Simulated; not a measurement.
# The substitutional impurity P_O in SrO (Fm-3m) at charge −1, part 2 of 2

One charge state (−1) of a substitutional impurity in SrO (Fm-3m), run in a cell of 54 host atoms with 1 O taken out and 1 P put in.

Plane-wave PAW DFT, r2SCAN; relaxation and single points of a defect supercell at fixed charge in a uniform background.

So far: The starting structure; Geometry, r2SCAN.

## Step 3: Single point on the relaxed structure

Level of this step: plane-wave PAW DFT, r2SCAN; single point of a charged defect supercell on the structure relaxed with r2SCAN; PAW set soft_1.

Defect states can disperse in a cell of this size, so the energy is taken again at a 2×2×2 shifted mesh, on the relaxed structure. This run also reports how far each state near the gap is spread.

The sampling is now a 2×2×2 shifted mesh.

qm1.point/input.yaml reads:

```yaml
crystal:
  checkpoint: "../qm1.relax.run"
  host: checkpoint
total_charge: -1
basis:
  ecutwfc: 500
  xc_grid: 2
hamiltonian:
  xc: r2scan
  pseudopotentials: { kind: paw, paw: { folder: soft_1 } }
kpoints:
  mp_grid: { grid: [2, 2, 2], shift: [0.5, 0.5, 0.5] }
scf:
  occupations: { method: fermi_dirac, width: 0.01 }
  max_iter: 100
output:
  forces: true
  eigenvalues: true
  charged_corrections:
    epsilon: 3.86
    static_epsilon: 21.43
    defect_position: [0.666667, 0.666667, 0.333333]
  eigenstates: { localisation: true }
  populations: true
  band_densities: [{ bands: [v1, v1] }, { bands: [c1, c1] }]
  write_density: true
  write_potential: true
  volumetric_format: npy
checkpoint:
  read: "../qm1.relax.run"
  write: "../qm1.point.run"
  compress: false
  write_wavefunctions: false
  write_every: 100000
```

Command:

```bash
> dft run input.yaml --threads 4 --pin off --max-ram 15073MiB --backend cpu --events-out ev --progress --plain --runs-dir out
```

Numbers of over 12 decimals in the logs are rounded to 6 here.

What it wrote:

```text
[...]
crystal.checkpoint: the structure is that of <dir>, a `relax` run, at its step 5: its result, under r2scan at a charge of -1 e; 54 atoms read, 0 with a starting moment; crystal.structure_sha256 for this input is
[...]
Crystal: 54 atoms, lattice volume = 927.516 Å³
Basis set: ecut = 500 eV, 23505 PW (Γ), exchange–correlation on 160×160×160 points (8 copies of the dense FFT grid, shifted against one another)
Bands: 270, of which v1, the nominal top of the filled ones, is band 216 counted from 1 (215 counted from 0)
Symmetry: 1 space group operations
[...]
k-points: 4 of 8 (time reversal used)
[...]
SCF iter   1: F=—  HF=-111608.087234 eV  |F-HF|=—  |Δ(HF+E_count)|=         —  Δρ=6.81e-4  dr2=4.95e-3  dr2_τ=2.31e-4  ethr=6.53e-7  ⟨swp⟩=12.2  Hψ=11048  notcnv=0  defer=10
eigensolver tolerance schedule calibrated: the retry pair's looser diagonalisation under-reported the residual by θ = 0.43 (0.12/decade); [...]
[...]
SCF iter   2: F=—  HF=-111608.086201 eV  |F-HF|=—  |Δ(HF+E_count)|=   1.03e-3  Δρ=3.26e-4  dr2=5.68e-4  dr2_τ=1.67e-4  ethr=6.53e-7  ⟨swp⟩=2.2  Hψ=2014  notcnv=0  defer=65
[...]
SCF iter   7: F=-111608.087873 eV  HF=-111608.087873 eV  |F-HF|=8.59e-10  |Δ(HF+E_count)|=   4.03e-8  Δρ=9.93e-7  dr2=5.39e-9  dr2_τ=5.03e-10  ethr=1.69e-11  ⟨swp⟩=20.5  Hψ=9745  notcnv=0
SCF 1 converged in 7 iterations: F = -111608.087873 eV  dr2 = 5.39e-9
[...]
SCF converged after 7 iterations
Free energy (F): -111608.087873 eV
[...]
Internal energy: -111608.087873 eV  (E = F + TS)
E sigma→0 (E₀):  -111608.087873 eV
Fermi energy:    10.409121 eV
[...]
--- Forces (eV/Å), atoms counted from 1 ---
  atom   1  Sr    -0.00621265    -0.00458963     0.00563120
  atom   2  O     -0.00300853    -0.00295276    -0.00983297
  [... 19 atoms left out ...]
  atom  22  O     -0.01467573     0.01370060    -0.00143885
  [... 4 atoms left out ...]
  atom  27  Sr    -0.00593611    -0.02004710    -0.02382275
  [... 3 atoms left out ...]
  atom  31  Sr    -0.00882551    -0.02475093    -0.01392399
  [... 1 atom left out ...]
  atom  33  Sr     0.01957419     0.00898754     0.00902728
  atom  34  O      0.00277640     0.01163408     0.00900268
  [... 8 atoms left out ...]
  atom  43  Sr    -0.02315845    -0.01042577    -0.00478259
  [... 1 atom left out ...]
  atom  45  Sr     0.00589174     0.02022957     0.01840530
  [... 3 atoms left out ...]
  atom  49  Sr     0.00532053     0.01733382     0.01963295
  atom  50  O      0.01295812     0.01183927    -0.00275675
  [... 1 atom left out ...]
  atom  52  P      0.00217974     0.00170569    -0.00483949
  [... 2 atoms left out ...]
  max |Σ_I F_I| component: 1.50e-2 eV/Å
--- Charged-cell corrections in eV (Makov–Payne, q = -1.000 e, ε = 3.860 of the electrons, 21.430 with the ions) ---
[...]
E_corr1          = +0.552417  (monopole, q²α_M/2εL)
  F Makov-Payne    = n/a  (the rows are of the electrons' constant alone; dft place-levels tells what screens the charge)
[...]
--- Band table (eV) ---
[...]
[... further k-points left out ...]
--- Löwdin populations: 54 sites ---
  site symbol       q [e]
     0     Sr      8.3324
     1      O      7.3878
  [... 19 atoms left out ...]
    21      O      7.3785
  [... 4 atoms left out ...]
    26     Sr      8.3553
  [... 3 atoms left out ...]
    30     Sr      8.3553
  [... 1 atom left out ...]
    32     Sr      8.3553
    33      O      7.3782
  [... 8 atoms left out ...]
    42     Sr      8.3553
  [... 1 atom left out ...]
    44     Sr      8.3553
  [... 3 atoms left out ...]
    48     Sr      8.3553
    49      O      7.3783
  [... 1 atom left out ...]
    51      P      6.9290
  [... 2 atoms left out ...]
  spilling = 0.018667 (of n_electrons = 432.000000)
--- Band densities, each state counted as filled ---
  window                                       electrons  max residual (eV)  cut levels
  bands: [v1, v1]                               2.000000             2.7e-9           0
  bands: [c1, c1]                               2.000000             3.9e-4           1
```

It took 2.4 min on 4 threads of Intel Xeon Platinum 8175M at 2.50GHz (Skylake/Cascade Lake), shared host; peak memory 5.6 GiB.

Under r2SCAN at a 2×2×2 shifted mesh the largest force component on this structure is 0.02 eV/Å.

States next to the filling edge at the first k-point, on the run's own zero (eigenstates.tsv). The participation number counts the atoms that a state is spread over, of 54; bands count from 0.

| spin | band | energy (eV) | occupation | participation | largest share on | share |
| --- | --- | --- | --- | --- | --- | --- |
| both | 210 | 7.385 | 2.00 | 24.0 | O16 | 0.07 |
| both | 211 | 7.456 | 2.00 | 22.4 | O28 | 0.06 |
| both | 212 | 7.456 | 2.00 | 22.4 | O6 | 0.06 |
| both | 213 | 9.212 | 2.00 | 2.6 | P52 | 0.61 |
| both | 214 | 9.255 | 2.00 | 2.6 | P52 | 0.61 |
| both | 215 | 9.256 | 2.00 | 2.6 | P52 | 0.61 |
| both | 216 | 11.775 | 0.00 | 48.7 | Sr45 | 0.03 |
| both | 217 | 11.775 | 0.00 | 48.7 | Sr33 | 0.03 |
| both | 218 | 11.889 | 0.00 | 48.1 | P52 | 0.03 |
| both | 219 | 12.253 | 0.00 | 47.5 | Sr43 | 0.03 |
| both | 220 | 12.254 | 0.00 | 47.5 | Sr31 | 0.03 |

Under r2SCAN at the first k-point of a 2×2×2 shifted mesh, the highest filled state is spread over 3 of 54 atoms, and the lowest empty one, 2.52 eV above it, is spread over 49 of 54 atoms.

Valence electrons by atom (Löwdin), nearest atoms first, with the excess over far atoms of the same element, which can also hold differences between inequivalent host sites (the log counts sites from 0):

| atom | distance from the centre (Å) | electrons | excess |
| --- | --- | --- | --- |
| P52 | 0.01 | 6.929 | - |
| Sr31 | 2.73 | 8.355 | 0.023 |
| Sr27 | 2.74 | 8.355 | 0.023 |
| Sr43 | 2.74 | 8.355 | 0.023 |
| Sr33 | 2.74 | 8.355 | 0.023 |
| Sr49 | 2.75 | 8.355 | 0.023 |
| Sr45 | 2.75 | 8.355 | 0.023 |
| O34 | 3.72 | 7.378 | -0.004 |

Smooth density of the highest filled band in the ac plane at fractional y = 0.667, through the centre, with atoms of O and P within 0.45 Å of it.

Ten steps, logarithmic in the rise over the least value, from '_' (0.00 Å⁻³) to '@' (0.21 Å⁻³), each cell a mean:
```
==++--..______________________________..::::________________..
..==--::________________________________....__________________
__......______________________________________________________
______________________________________________________________
______________....____________________________________________
____________....::::__________________________________________
______________::==++::__________________::::__________________
________________::==++==..____________..::::..________________
____________________==++--______________::::__________________
____________________..::::____......__________________________
____________________________::--------::..____________________
__________________________::--++++**++==--::__________________
________________________..--==**########++--..________________
__________________________::==**##@@@@@@##++--..______________
....________________....__..--++##%%@@@@%%**++==--::______..__
----..__________::------..__::==++##%%%%**==####**==::..__..--
--::..__________..::::::..____..--++****++##@@@@%%**==::____::
__________________________________..--==**%%@@@@@@##**==::____
____________________________________..::++##%%%%%%##**==::..__
______________________________________..--==**####**++==::..__
________________________________________..::--==++====::..____
____________________________________________..::::::::..______
::______________________________________....____________..--==
++..____________________________________::--..____________--++
```
Columns run along a (10.9 Å), rows up along c (10.9 Å). Atoms in or near the plane, at fractional coordinates: O at (0.01, 0.99), O at (0.01, 0.33), O at (0.00, 0.67), O at (0.33, 0.00), O at (0.33, 0.33), O at (0.33, 0.67), O at (0.67, 0.99), P at (0.67, 0.33), O at (0.67, 0.67).

Smooth density of the lowest empty band in the ac plane at fractional y = 0.667, through the centre, with atoms of O and P within 0.45 Å of it.

Ten steps, logarithmic in the rise over the least value, from '_' (0.29 × 1e-3 Å⁻³) to '@' (4.34 × 1e-3 Å⁻³), each cell a mean:
```
##++--++##%%%%##++**##**++++**%%%%##++++####++++**%%@@%%##++**
++::__==**%%%%%%##**++----++**%%%%%%##++++==--==**%%@@@@@@##**
**++++++##%%%%@@%%##********##%%%%@@%%##**++==++**%%@@@@@@@@##
%%##########%%%%%%%%%%%%%%%%%%%%%%%%%%############%%%%@@@@@@%%
##%%%%%%%%%%##****####%%@@@@@@@@%%##******##%%%%%%%%%%########
**##%%%%%%%%**++--==++##%%@@@@@@%%**==--==++##%%%%%%%%**++====
++++**##%%%%**==__--******%%@@@@%%**====****++**%%%%%%**++--==
%%**++**##%%##++==####**++**%%%%%%##++**%%%%++++##%%%%##++++##
##++--++##%%%%##******==--++##%%%%%%**++####++++**%%%%%%**++**
++====++##%%@@@@%%**++====++##%%@@@@%%**++++==++**%%@@@@%%##++
********##%%@@@@@@%%##******##%%@@@@@@%%##******##%%@@@@@@%%##
%%%%%%%%%%%%@@@@@@@@%%%%%%%%%%%%%%@@@@%%%%%%####%%%%@@@@@@@@%%
##%%%%%%%%%%##%%%%%%%%%%@@@@@@%%%%%%%%%%%%%%%%%%%%%%%%%%%%%%##
**##%%%%%%%%**++++++**##%%@@@@@@%%%%##%%%%%%%%%%%%%%##****++++
**++**##%%##**==--++**++**%%%%@@%%%%##****####%%%%%%##**++==++
%%##++++####**====##%%##++**##%%%%%%##**--==##%%%%%%%%##++++##
##**====**####**++**####++++**##%%%%####**==**##%%%%%%%%**++**
++======**%%%%%%##++++====++**##%%%%%%##########%%%%@@@@%%##++
##******##%%%%@@%%##******####%%%%%%%%%%%%%%%%%%%%%%@@@@@@%%##
%%%%%%%%%%%%%%%%%%%%%%%%%%%%%%%%%%%%%%%%%%%%%%%%%%%%%%%%@@%%%%
%%@@@@@@@@%%##########%%@@@@@@@@%%########%%%%@@@@@@%%########
**%%@@@@@@%%##**++++++**%%@@@@@@%%##++++++**##%%@@@@%%##**++++
++**##%%@@%%##++::++**++**##%%@@%%**++++**++**##%%@@%%##++----
####++**%%%%##++==**####++**##%%%%**++**%%%%++++##%%%%##++==++
```
Columns run along a (10.9 Å), rows up along c (10.9 Å). Atoms in or near the plane, at fractional coordinates: O at (0.01, 0.99), O at (0.01, 0.33), O at (0.00, 0.67), O at (0.33, 0.00), O at (0.33, 0.33), O at (0.33, 0.67), O at (0.67, 0.99), P at (0.67, 0.33), O at (0.67, 0.67).

Valence density in the ac plane at fractional y = 0.667, through the centre, with atoms of O and P within 0.45 Å of it. It is the smooth field of the valence electrons, not physical close to the nuclei.

Values in e/Å³, 13 rows by 16 columns, each cell a mean:
```
3.9 1.2 0.1 0.1 0.5 3.0 1.6 0.2 0.1 0.3 2.7 2.9 0.4 0.1 0.1 1.1
0.2 0.3 0.1 0.1 0.1 0.2 0.2 0.1 0.1 0.1 0.1 0.3 0.2 0.1 0.1 0.1
0.1 0.1 0.1 0.1 0.2 0.1 0.1 0.1 0.1 0.2 0.2 0.1 0.1 0.1 0.1 0.2
1.6 0.2 0.1 0.3 2.1 2.7 0.4 0.1 0.1 0.9 3.3 1.1 0.1 0.1 0.4 2.3
4.7 0.9 0.1 0.1 1.3 4.5 1.4 0.1 0.1 0.4 3.4 3.2 0.4 0.1 0.2 2.4
0.5 0.4 0.1 0.1 0.1 0.3 0.3 0.1 0.1 0.1 0.2 0.4 0.2 0.1 0.1 0.2
0.1 0.1 0.1 0.1 0.1 0.1 0.1 0.1 0.1 0.2 0.1 0.1 0.1 0.1 0.1 0.1
0.7 0.1 0.1 0.2 1.0 0.8 0.1 0.1 0.2 0.5 0.6 0.4 0.1 0.1 0.3 1.0
5.3 0.9 0.1 0.2 2.3 5.5 1.1 0.1 0.2 0.5 0.4 0.5 0.4 0.1 0.2 2.7
1.4 0.8 0.1 0.1 0.3 1.3 0.9 0.1 0.1 0.2 0.5 0.6 0.5 0.1 0.1 0.3
0.1 0.1 0.1 0.1 0.1 0.1 0.1 0.1 0.1 0.1 0.1 0.2 0.2 0.1 0.1 0.1
0.2 0.1 0.1 0.1 0.4 0.3 0.1 0.1 0.1 0.3 0.3 0.1 0.1 0.1 0.2 0.3
3.3 0.4 0.1 0.2 1.9 4.5 0.9 0.1 0.1 0.9 4.0 1.6 0.1 0.1 0.3 2.6
```
Columns run along a (10.9 Å), rows up along c (10.9 Å). Atoms in or near the plane, at fractional coordinates: O at (0.01, 0.99), O at (0.01, 0.33), O at (0.00, 0.67), O at (0.33, 0.00), O at (0.33, 0.33), O at (0.33, 0.67), O at (0.67, 0.99), P at (0.67, 0.33), O at (0.67, 0.67).

From the caveats of place-levels on the r2SCAN run of this state at a 2×2×2 shifted mesh, each cut to its opening words:

- charge −1: its alignment with the host at atomic sites is doubtful: the cell is too small to show whether the defect's potential has decayed: take a larger one

## Step 4: Results

| Item | Value |
| --- | --- |
| charge | −1 |
| total moment | none, the run has no spin polarisation |
| energy gained in the first finished relaxation of this state as set up | 2.25 eV, from the randomly displaced start |
| largest displacement from the ideal sites | 0.16 Å |
| neighbours of P52 | Sr 2.74, Sr 2.74, Sr 2.74, Sr 2.74, Sr 2.74, Sr 2.74 Å |
| correction by place-levels, image charge and alignment (r2SCAN) | -0.03 eV |
| move of P52 off its site | 0.00 Å |
| highest filled state at the first k-point | spread over 3 of 54 atoms |
| lowest empty state at the first k-point | 2.52 eV above it, spread over 49 of 54 atoms |

In words: At charge −1 the cell relaxes by 2.25 eV from its start (a figure that depends in part on that start) in its first finished relaxation; after the last one (r2SCAN) atoms stand up to 0.16 Å from the ideal sites; at the first k-point the highest filled state is spread over 3 of 54 atoms and the lowest empty one lies 2.52 eV above it. place-levels (r2SCAN) holds charge −1 at 0 μB, and puts (0/−1) at 1.66 eV above the valence top, with a gap of 3.80 eV. The energy fell by 2.245 eV from the randomly displaced start; against the sites as typed, Sr49 ends farthest off, by 0.16 Å, once the mean shift is taken out. Against a neutral run at the same places, place-levels reads the difference in charge as narrow (1.53 Å where it is widest against the cell, wide from 1.55 Å); the carrier so read can be that of either run. What this leaves open: r2SCAN makes the gap too small and tends to spread out bound carriers.

[Logs are printed without paths, hosts, clocks, repeated set-up lines and the standing remarks that a program may print on its own settings, such as how far it seeks lower states.]

[Hosts, paths, dates, database ids (printed as entryN), source tags and the programs' standing remarks are cut or masked in the printed files.]

[A defect's name tells the site on which it was built; relaxed atoms can leave that site.]

[For some hosts the program warned that the k-mesh of the response run may be too coarse for force constants and the static dielectric constant; such warnings are not shown here.]
